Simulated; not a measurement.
## V_Li (−1) in a 64-atom cell of LiLaO2 (P2_1/c)

Wanted: the geometry of V_Li at charge −1 in LiLaO2 (P2_1/c), and the states that it brings. We take a cell of 64 host atoms with 1 Li taken out.

Main program and level: unnamed code; plane-wave PAW DFT, PBEsol; relaxation and single points of a defect supercell at fixed charge in a uniform background.

### 1. Set-up

The cell holds 63 atoms: 15 Li, 16 La and 32 O. Cell: a = 10.981 Å, b = 9.563 Å, c = 10.981 Å, α = 111.2°, β = 111.8°, γ = 111.1°. It derives from LiLaO2 (space group P2_1/c). Nearest the centre at fractional (0.664, 0.676, 0.653): O51 at 1.91 Å, O55 at 1.99 Å, O43 at 2.13 Å, O39 at 2.13 Å, La31 at 2.75 Å, O56 at 2.87 Å, La27 at 2.95 Å, La26 at 3.09 Å. The cell carries charge −1.

Screening for the image-charge correction: ε∞ = (4.50, 4.58, 4.51), ε0 = principal values (19.87, 20.07, 24.42), from a response run on this crystal (DFPT, PBEsol) at that run's own cell.

The cell's shortest repeat is 9.6 Å.

### 2. Relaxing the atoms, PBEsol

Each atom starts 0.05 Å or so off its site in a random direction. Forces are taken at one point at (¼, ¼, ¼). The cell holds 1 electron more than the neutral one, with a uniform background that keeps it neutral on the whole.

Contents of qm1.relax/input.yaml:

```yaml
crystal:
  lattice:
    - [-7.10172383, 6.15869257, 5.67639954]
    - [4.55785073, -6.15869257, 5.72242795]
    - [7.10172383, 6.15869257, -5.67639954]
  atoms:
    - { symbol: Li, position: [0.33570452, 0.3238903, 0.34722589] }
    - { symbol: Li, position: [0.33570452, 0.8238903, 0.84722589] }
    - { symbol: Li, position: [0.83570452, 0.3238903, 0.84722589] }
    - { symbol: Li, position: [0.83570452, 0.8238903, 0.34722589] }
    - { symbol: Li, position: [0.02333559, 0.4261097, 0.26181421] }
    - { symbol: Li, position: [0.02333559, 0.9261097, 0.76181421] }
    - { symbol: Li, position: [0.52333559, 0.4261097, 0.76181421] }
    - { symbol: Li, position: [0.52333559, 0.9261097, 0.26181421] }
    - { symbol: Li, position: [0.16429548, 0.1761097, 0.65277411] }
    - { symbol: Li, position: [0.16429548, 0.6761097, 0.15277411] }
    - { symbol: Li, position: [0.66429548, 0.1761097, 0.15277411] }
    - { symbol: Li, position: [0.66429548, 0.6761097, 0.65277411] }
    - { symbol: Li, position: [0.47666441, 0.0738903, 0.73818579] }
    - { symbol: Li, position: [0.47666441, 0.5738903, 0.23818579] }
    - { symbol: Li, position: [0.97666441, 0.0738903, 0.23818579] }
    - { symbol: Li, position: [0.97666441, 0.5738903, 0.73818579] }
    - { symbol: La, position: [0.31346854, 0.49787746, 0.61403179] }
    - { symbol: La, position: [0.31346854, 0.99787746, 0.11403179] }
    - { symbol: La, position: [0.81346854, 0.49787746, 0.11403179] }
    - { symbol: La, position: [0.81346854, 0.99787746, 0.61403179] }
    - { symbol: La, position: [0.11615433, 0.25212254, 0.06559107] }
    - { symbol: La, position: [0.11615433, 0.75212254, 0.56559107] }
    - { symbol: La, position: [0.61615433, 0.25212254, 0.56559107] }
    - { symbol: La, position: [0.61615433, 0.75212254, 0.06559107] }
    - { symbol: La, position: [0.18653146, 0.00212254, 0.38596821] }
    - { symbol: La, position: [0.18653146, 0.50212254, 0.88596821] }
    - { symbol: La, position: [0.68653146, 0.00212254, 0.88596821] }
    - { symbol: La, position: [0.68653146, 0.50212254, 0.38596821] }
    - { symbol: La, position: [0.38384567, 0.24787746, 0.93440893] }
    - { symbol: La, position: [0.38384567, 0.74787746, 0.43440893] }
    - { symbol: La, position: [0.88384567, 0.24787746, 0.43440893] }
    - { symbol: La, position: [0.88384567, 0.74787746, 0.93440893] }
    - { symbol: O, position: [0.12729314, 0.05250471, 0.16469353] }
    - { symbol: O, position: [0.12729314, 0.55250471, 0.66469353] }
    - { symbol: O, position: [0.62729314, 0.05250471, 0.66469353] }
    - { symbol: O, position: [0.62729314, 0.55250471, 0.16469353] }
    - { symbol: O, position: [0.11218881, 0.19749529, 0.82478842] }
    - { symbol: O, position: [0.11218881, 0.69749529, 0.32478842] }
    - { symbol: O, position: [0.61218881, 0.19749529, 0.32478842] }
    - { symbol: O, position: [0.61218881, 0.69749529, 0.82478842] }
    - { symbol: O, position: [0.37270686, 0.44749529, 0.83530647] }
    - { symbol: O, position: [0.37270686, 0.94749529, 0.33530647] }
    - { symbol: O, position: [0.87270686, 0.44749529, 0.33530647] }
    - { symbol: O, position: [0.87270686, 0.94749529, 0.83530647] }
    - { symbol: O, position: [0.38781119, 0.30250471, 0.17521158] }
    - { symbol: O, position: [0.38781119, 0.80250471, 0.67521158] }
    - { symbol: O, position: [0.88781119, 0.30250471, 0.67521158] }
    - { symbol: O, position: [0.88781119, 0.80250471, 0.17521158] }
    - { symbol: O, position: [0.08328271, 0.18499896, 0.47130777] }
    - { symbol: O, position: [0.08328271, 0.68499896, 0.97130777] }
    - { symbol: O, position: [0.58328271, 0.18499896, 0.97130777] }
    - { symbol: O, position: [0.58328271, 0.68499896, 0.47130777] }
    - { symbol: O, position: [0.28630881, 0.06500104, 0.64828375] }
    - { symbol: O, position: [0.28630881, 0.56500104, 0.14828375] }
    - { symbol: O, position: [0.78630881, 0.06500104, 0.14828375] }
    - { symbol: O, position: [0.78630881, 0.56500104, 0.64828375] }
    - { symbol: O, position: [0.41671729, 0.31500104, 0.52869223] }
    - { symbol: O, position: [0.41671729, 0.81500104, 0.02869223] }
    - { symbol: O, position: [0.91671729, 0.31500104, 0.02869223] }
    - { symbol: O, position: [0.91671729, 0.81500104, 0.52869223] }
    - { symbol: O, position: [0.21369119, 0.43499896, 0.35171625] }
    - { symbol: O, position: [0.21369119, 0.93499896, 0.85171625] }
    - { symbol: O, position: [0.71369119, 0.43499896, 0.85171625] }
    - { symbol: O, position: [0.71369119, 0.93499896, 0.35171625] }
  supercell: [1, 1, 1]
  defects: [{ vacancy: 11 }]
total_charge: -1
basis:
  ecutwfc: 420
  xc_grid: 2
hamiltonian:
  xc: pbesol
kpoints:
  mp_grid: { grid: [1, 1, 1], shift: [0.25, 0.25, 0.25] }
scf:
  occupations: { method: fixed }
  max_iter: 100
output:
  forces: true
  charged_corrections:
    epsilon: [4.5, 4.58, 4.51]
    static_epsilon: [[20.94, 0.0, 1.74], [0.0, 19.87, 0.0], [1.74, 0.0, 23.55]]
relax:
  f_tol: 0.02
  max_steps: 80
  random_displacement: { amplitude: 0.05, seed: 2518 }
checkpoint:
  write: "../qm1.relax.run"
  compress: false
  write_wavefunctions: true
  write_every: 100000
```

Started as:

```sh
dft run input.yaml --threads 4 --pin off --max-ram 7536MiB --backend cpu --events-out ev --progress --plain --runs-dir out
```

Numbers of over 12 decimals in the logs are rounded to 6 here.

The log of the run:

```text
[... repeated set-up lines and file paths are left out, and long positions are rounded to six places ...]
Engine: dft, aarch64-unknown-linux-gnu
Pseudopotentials: kind: paw
Pseudopotential: Li, paw, valence charge 3, recommended cutoff 420 eV (normal), Li.paw
Pseudopotential: La, paw, valence charge 11, recommended cutoff 420 eV (normal), La.paw
Pseudopotential: O, paw, valence charge 6, recommended cutoff 420 eV (normal), O.paw
Functional definition: PBEsol
  exchange = pbesol_x
  correlation = pbesol_c
Crystal: 63 atoms, lattice volume = 819.245 Å³
Basis set: ecut = 420 eV, 16015 PW (Γ), exchange–correlation on 150×128×150 points (8 copies of the dense FFT grid, shifted against one another)
Bands: 270, of which v1, the nominal top of the filled ones, is band 207 counted from 1 (206 counted from 0)
Symmetry: 1 space group operations
k-points: 1
Non-local potential: Li, projectors of the file, l = 0: 3, l = 1: 2, l = 2: 1
Non-local potential: La, projectors of the file, l = 0: 3, l = 1: 2, l = 2: 2, l = 3: 3
Non-local potential: O, projectors of the file, l = 0: 2, l = 1: 2, l = 2: 1
PAW form: soft (Blöchl's): semilocal exchange-correlation on the pseudo side does not see the compensation charge
PAW frozen core: La, regenerated for the run's functional, and the local potential with it (the file was generated under x = pbe(κ = 0.804, μ = 0.219515), c = pbe(β = 0.066725))
PAW frozen core: O, regenerated for the run's functional, and the local potential with it (the file was generated under x = pbe(κ = 0.804, μ = 0.219515), c = pbe(β = 0.066725))
PAW one-centre angular grid: Li, 110 points (default); XC on 64 Gauss nodes
PAW one-centre angular grid: La, 590 points (default); XC on 64 Gauss nodes
PAW one-centre angular grid: O, 110 points (default); XC on 64 Gauss nodes
Initial density: superposition of atomic densities (neutral atoms scaled as one to the charged cell's electrons: chi_scale 0, normalization atom), corrected by the library's trained network
Initial wavefunctions: pseudopotential atomic-orbital guess
Functional: x = pbesol(κ = 0.804, μ = 0.123457), c = pbesol(β = 0.046)
SCF iter   1: F=—  HF=-119660.796263 eV  |F-HF|=—  |Δ(HF+E_count)|=         —  Δρ=1.96e-2  dr2=2.79e0  ethr=1.77e-3  ⟨swp⟩=5.0  Hψ=818  notcnv=0  defer=59
preconditioner: auto → Resta (q_TF=auto, 2.435 Å⁻¹)  ε∞=5.1  [insulator: Δε(μ)=3.532 eV  Ē_g=12.068 eV  n_scr=198 (ndim 8)  ℏωp=24.3 eV  f_vac=0.003  ε∞_Penn≈5.1]
SCF iter   2: F=—  HF=-119660.227604 eV  |F-HF|=—  |Δ(HF+E_count)|=   5.69e-1  Δρ=6.50e-3  dr2=2.67e-1  ethr=6.74e-4  ⟨swp⟩=3.0  Hψ=453  notcnv=0  defer=60
SCF iter   3: F=—  HF=-119660.174686 eV  |F-HF|=—  |Δ(HF+E_count)|=   5.29e-2  Δρ=1.84e-3  dr2=2.75e-2  ethr=6.45e-5  ⟨swp⟩=3.0  Hψ=317  notcnv=0  defer=61
SCF iter   4: F=—  HF=-119660.174764 eV  |F-HF|=—  |Δ(HF+E_count)|=   7.85e-5  Δρ=7.67e-4  dr2=4.98e-3  ethr=6.64e-6  ⟨swp⟩=3.0  Hψ=417  notcnv=0  defer=61
SCF iter   5: F=—  HF=-119660.174412 eV  |F-HF|=—  |Δ(HF+E_count)|=   3.53e-4  Δρ=3.08e-4  dr2=8.13e-4  ethr=1.20e-6  ⟨swp⟩=2.0  Hψ=419  notcnv=0  defer=61
SCF iter   6: F=—  HF=-119660.174494 eV  |F-HF|=—  |Δ(HF+E_count)|=   8.22e-5  Δρ=6.83e-5  dr2=5.37e-5  ethr=1.96e-7  ⟨swp⟩=2.0  Hψ=364  notcnv=0  defer=61
SCF iter   7: F=—  HF=-119660.174516 eV  |F-HF|=—  |Δ(HF+E_count)|=   2.21e-5  Δρ=5.41e-5  dr2=2.30e-5  ethr=2.42e-9  ⟨swp⟩=4.0  Hψ=891  notcnv=0
SCF iter   8: F=-119660.174513 eV  HF=-119660.174515 eV  |F-HF|=2.20e-6  |Δ(HF+E_count)|=   4.88e-7  Δρ=2.19e-5  dr2=3.97e-6  ethr=2.42e-9  ⟨swp⟩=5.0  Hψ=756  notcnv=0
SCF 1 converged in 8 iterations: F = -119660.174513 eV  dr2 = 3.97e-6
  greatest PAW one-centre occupation: 1.000 electrons in one spin orbital (limit 2), on the Li atom at site 3 (counted from 0), in its partial waves of l = 0
relax step   1: F+E_penalty+E_count = -119660.17451311 eV  Δ(F+E_penalty+E_count) = +0.000e0 eV  max|allowed force component| = 2.186e0 eV/Å  Δτ_max = 0.0000 Å  (8 SCF iters, dr2 threshold 1.00e-5 eV, accepted)
[... the SCF cycles and remarks between the steps are left out from here to the last step ...]
relax step   2: F+E_penalty+E_count = -119661.16860904 eV  Δ(F+E_penalty+E_count) = -9.941e-1 eV  max|allowed force component| = 9.234e-1 eV/Å  Δτ_max = 0.1991 Å  (6 SCF iters, dr2 threshold 1.00e-4 eV, accepted)
relax step   3: F+E_penalty+E_count = -119661.48704569 eV  Δ(F+E_penalty+E_count) = -3.184e-1 eV  max|allowed force component| = 2.149e-1 eV/Å  Δτ_max = 0.2000 Å  (7 SCF iters, dr2 threshold 5.33e-5 eV, accepted)
relax step   4: F+E_penalty+E_count = -119661.53712127 eV  Δ(F+E_penalty+E_count) = -5.008e-2 eV  max|allowed force component| = 9.574e-2 eV/Å  Δτ_max = 0.0492 Å  (7 SCF iters, dr2 threshold 2.89e-6 eV, accepted)
relax step   5: F+E_penalty+E_count = -119661.54585025 eV  Δ(F+E_penalty+E_count) = -8.729e-3 eV  max|allowed force component| = 7.384e-2 eV/Å  Δτ_max = 0.0361 Å  (7 SCF iters, dr2 threshold 5.73e-7 eV, accepted)
relax step   6: F+E_penalty+E_count = -119661.55208262 eV  Δ(F+E_penalty+E_count) = -6.232e-3 eV  max|allowed force component| = 3.328e-2 eV/Å  Δτ_max = 0.0417 Å  (7 SCF iters, dr2 threshold 1.08e-6 eV, accepted)
SCF iter   1: F=—  HF=-119661.553280 eV  |F-HF|=—  |Δ(HF+E_count)|=         —  Δρ=4.07e-4  dr2=1.15e-3  ethr=3.34e-6  ⟨swp⟩=5.0  Hψ=546  notcnv=0  defer=61
SCF iter   2: F=—  HF=-119661.553137 eV  |F-HF|=—  |Δ(HF+E_count)|=   1.42e-4  Δρ=2.17e-4  dr2=3.29e-4  ethr=2.77e-7  ⟨swp⟩=2.0  Hψ=331  notcnv=0  defer=61
SCF iter   3: F=—  HF=-119661.553110 eV  |F-HF|=—  |Δ(HF+E_count)|=   2.79e-5  Δρ=1.28e-4  dr2=1.39e-4  ethr=7.95e-8  ⟨swp⟩=2.0  Hψ=421  notcnv=0  defer=55
SCF iter   4: F=—  HF=-119661.553072 eV  |F-HF|=—  |Δ(HF+E_count)|=   3.77e-5  Δρ=2.39e-5  dr2=5.40e-6  ethr=3.37e-8  ⟨swp⟩=2.0  Hψ=311  notcnv=0  defer=55
SCF iter   5: F=—  HF=-119661.553099 eV  |F-HF|=—  |Δ(HF+E_count)|=   2.68e-5  Δρ=8.12e-6  dr2=5.43e-7  ethr=1.30e-9  ⟨swp⟩=2.0  Hψ=422  notcnv=0  defer=55
SCF iter   6: F=—  HF=-119661.553099 eV  |F-HF|=—  |Δ(HF+E_count)|=   1.17e-7  Δρ=6.88e-6  dr2=3.38e-7  ethr=2.42e-11  ⟨swp⟩=4.0  Hψ=894  notcnv=0
SCF iter   7: F=-119661.553099 eV  HF=-119661.553099 eV  |F-HF|=2.85e-9  |Δ(HF+E_count)|=   4.49e-8  Δρ=9.95e-7  dr2=8.35e-9  ethr=2.42e-11  ⟨swp⟩=2.0  Hψ=871  notcnv=0
SCF 7 converged in 7 iterations: F = -119661.553099 eV  dr2 = 8.35e-9
relax step   7: F+E_penalty+E_count = -119661.55309867 eV  Δ(F+E_penalty+E_count) = -1.016e-3 eV  max|allowed force component| = 6.655e-3 eV/Å  Δτ_max = 0.0172 Å  (7 SCF iters, accepted)
NSCF: frozen V_eff on 1 k-points
the band table was solved once a step of the walk had ended and its energy, with any forces and stress, was formed, with the checks that follow a solve (1415 applications of the Hamiltonian). They found nothing against the state; [...]
SCF converged after 7 iterations
Free energy (F): -119661.553099 eV
Harris-Foulkes:  -119661.553099 eV  (|F-HF|=2.85e-9)
Internal energy: -119661.553099 eV  (E = F + TS)
E sigma→0 (E₀):  -119661.553099 eV
Fermi energy:    8.487398 eV
--- Per-component energies (eV) ---
  E_band       = -1233.087974
  E_kinetic    = 9062.423100
  E_local      = -16247.340431  (includes V_loc(G=0)·N_el)
  E_nonlocal   = 2621.320855
  E_hartree    = 5662.248482
  E_xc         = -4757.270495
  E_vxc        = -5624.032782  (∫ρ·V_xc dr)
  E_paw        = -90438.359855  (= ΣΔE_a)
  E_vpaw       = -2370.034556  (= ΣTr[D̂ρ^β])
  E_aug_tail   = 0.077417  (compensation charges beyond the density's cutoff)
  E_ewald      = -25568.493536
  E_core_change = 3.841364  (= ΣΔE_core)
  E_smearing   = -0.000000  (= −TS)
  E_closure    = 0.000000  (closes the sum)
  E_deformation_potential = -20.422323  (in the stress; not in F)
  Σ components = -119661.553099   (vs F -119661.553099, Δ=0.00e0)
--- Forces (eV/Å), atoms counted from 1 ---
  atom   1  Li     0.00017324    -0.00203475     0.00014140
  atom   2  Li    -0.00078990    -0.00025545    -0.00156138
  [... 16 atoms left out ...]
  atom  19  La    -0.00005648    -0.00230942    -0.00064498
  [... 6 atoms left out ...]
  atom  26  La    -0.00278385    -0.00064203     0.00029051
  atom  27  La    -0.00349878    -0.00155810     0.00063563
  [... 3 atoms left out ...]
  atom  31  La    -0.00365162    -0.00062751     0.00072657
  [... 7 atoms left out ...]
  atom  39  O     -0.00068508    -0.00203257     0.00261739
  [... 3 atoms left out ...]
  atom  43  O      0.00218789     0.00118018     0.00068725
  [... 7 atoms left out ...]
  atom  51  O     -0.00281608     0.00055093     0.00022421
  [... 3 atoms left out ...]
  atom  55  O      0.00568751     0.00249271     0.00017815
  atom  56  O      0.00259978     0.00276454    -0.00105142
  [... 7 atoms left out ...]
  max |Σ_I F_I| component: 3.06e-5 eV/Å
--- Charged-cell corrections in eV (Makov–Payne, q = -1.000 e, ε = [[20.940, 0.000, 1.740], [0.000, 19.870, 0.000], [1.740, 0.000, 23.550]]) ---
  F (periodic)     = -119661.553099  (uncorrected; the corrections below are reported, never added to it)
  E_corr1          = +0.103348  (monopole, q²α_M/2ε̄L, of the cell on which ε is isotropic)
  F Makov-Payne    = -119661.449751  (F + E_corr1; no measured alignment; for a localised charge, not one spread in a band: unchecked)
  no potential alignment in this run, which stands beside a crystal: run the host's input off dft write-host-input, and read the two finished runs by dft place-levels (neither reads a slab, a wire or a sheet, whose cell leaves a vacuum)
--- Band table (eV) ---
  k-point 0: bands = ["-34.1732", "-34.1713", "-34.1481", "-34.1453", [... 262 left out ...] "13.9543", "13.9638", "13.9717", "13.9779"]
--- Relaxed structure (7 steps of the walk, 7 accepted, 0 SCFs on fresh bases) ---
  F+E_penalty+E_count = -119661.55309867 eV   max|allowed force component| = 6.655e-3 eV/Å
  atoms:
    - { symbol: Li, position: [0.330253, 0.316837, 0.345718] }
    - { symbol: Li, position: [0.336507, 0.823435, 0.847462] }
    [... 16 atoms left out ...]
    - { symbol: La, position: [0.811821, 0.996149, 0.614806] }
    [... 6 atoms left out ...]
    - { symbol: La, position: [0.686778, -1.7611600256942084e-5, 0.884106] }
    - { symbol: La, position: [0.683818, 0.510838, 0.398036] }
    [... 3 atoms left out ...]
    - { symbol: La, position: [0.866147, 0.739714, 0.910228] }
    [... 7 atoms left out ...]
    - { symbol: O, position: [0.611028, 0.704653, 0.838641] }
    [... 3 atoms left out ...]
    - { symbol: O, position: [0.881476, 0.961401, 0.843891] }
    [... 7 atoms left out ...]
    - { symbol: O, position: [0.580667, 0.694800, 0.454027] }
    [... 3 atoms left out ...]
    - { symbol: O, position: [0.797669, 0.555019, 0.646999] }
    - { symbol: O, position: [0.413079, 0.308456, 0.527430] }
    [... 7 atoms left out ...]
```

Run time: 87 s. Hardware: 4 threads of Arm Neoverse V1, shared host; peak memory 1.6 GiB; 5.5 min of CPU time.

Relaxation path:

```
step  energy less that of the first step (eV)  largest force component (eV/Å)
   1                                   0.0000                          2.1861
   2                                  -0.9941                          0.9234
   3                                  -1.3125                          0.2149
   4                                  -1.3626                          0.0957
   5                                  -1.3713                          0.0738
   6                                  -1.3776                          0.0333
   7                                  -1.3786                          0.0067
```

The atoms that moved most (Å, from the sites as typed, ahead of the random displacement, the mean shift of all atoms taken out):

```csv
atom,dx,dy,dz,length
O51,-0.060,-0.177,0.141,0.234
La31,-0.084,-0.201,-0.008,0.218
O55,-0.136,0.130,0.016,0.189
O39,0.139,0.040,-0.043,0.150
La27,0.144,0.010,-0.032,0.148
Li7,-0.019,0.023,-0.121,0.124
O43,0.061,0.027,0.082,0.106
Li15,-0.033,0.079,0.013,0.087
```

The largest force component ends at 0.0067 eV/Å, within the tolerance of 0.02 eV/Å. The energy fell by 1.38 eV, counted from the randomly displaced start.

Neighbours of the ideal centre at the end:

```
atom  distance (Å)
 O51         2.134
 O55         2.174
 O43         2.233
 O39         2.276
La31         2.532
La27         2.803
 O56         2.925
La26         3.064
```

[end of part 1 of 2]

[Logs are printed without paths, hosts, clocks, repeated set-up lines and the standing remarks that a program may print on its own settings, such as how far it seeks lower states.]

[Hosts, paths, dates, database ids (printed as entryN), source tags and the programs' standing remarks are cut or masked in the printed files.]

[A defect's name tells the site on which it was built; relaxed atoms can leave that site.]

[For some hosts the program warned that the k-mesh of the response run may be too coarse for force constants and the static dielectric constant; such warnings are not shown here.]
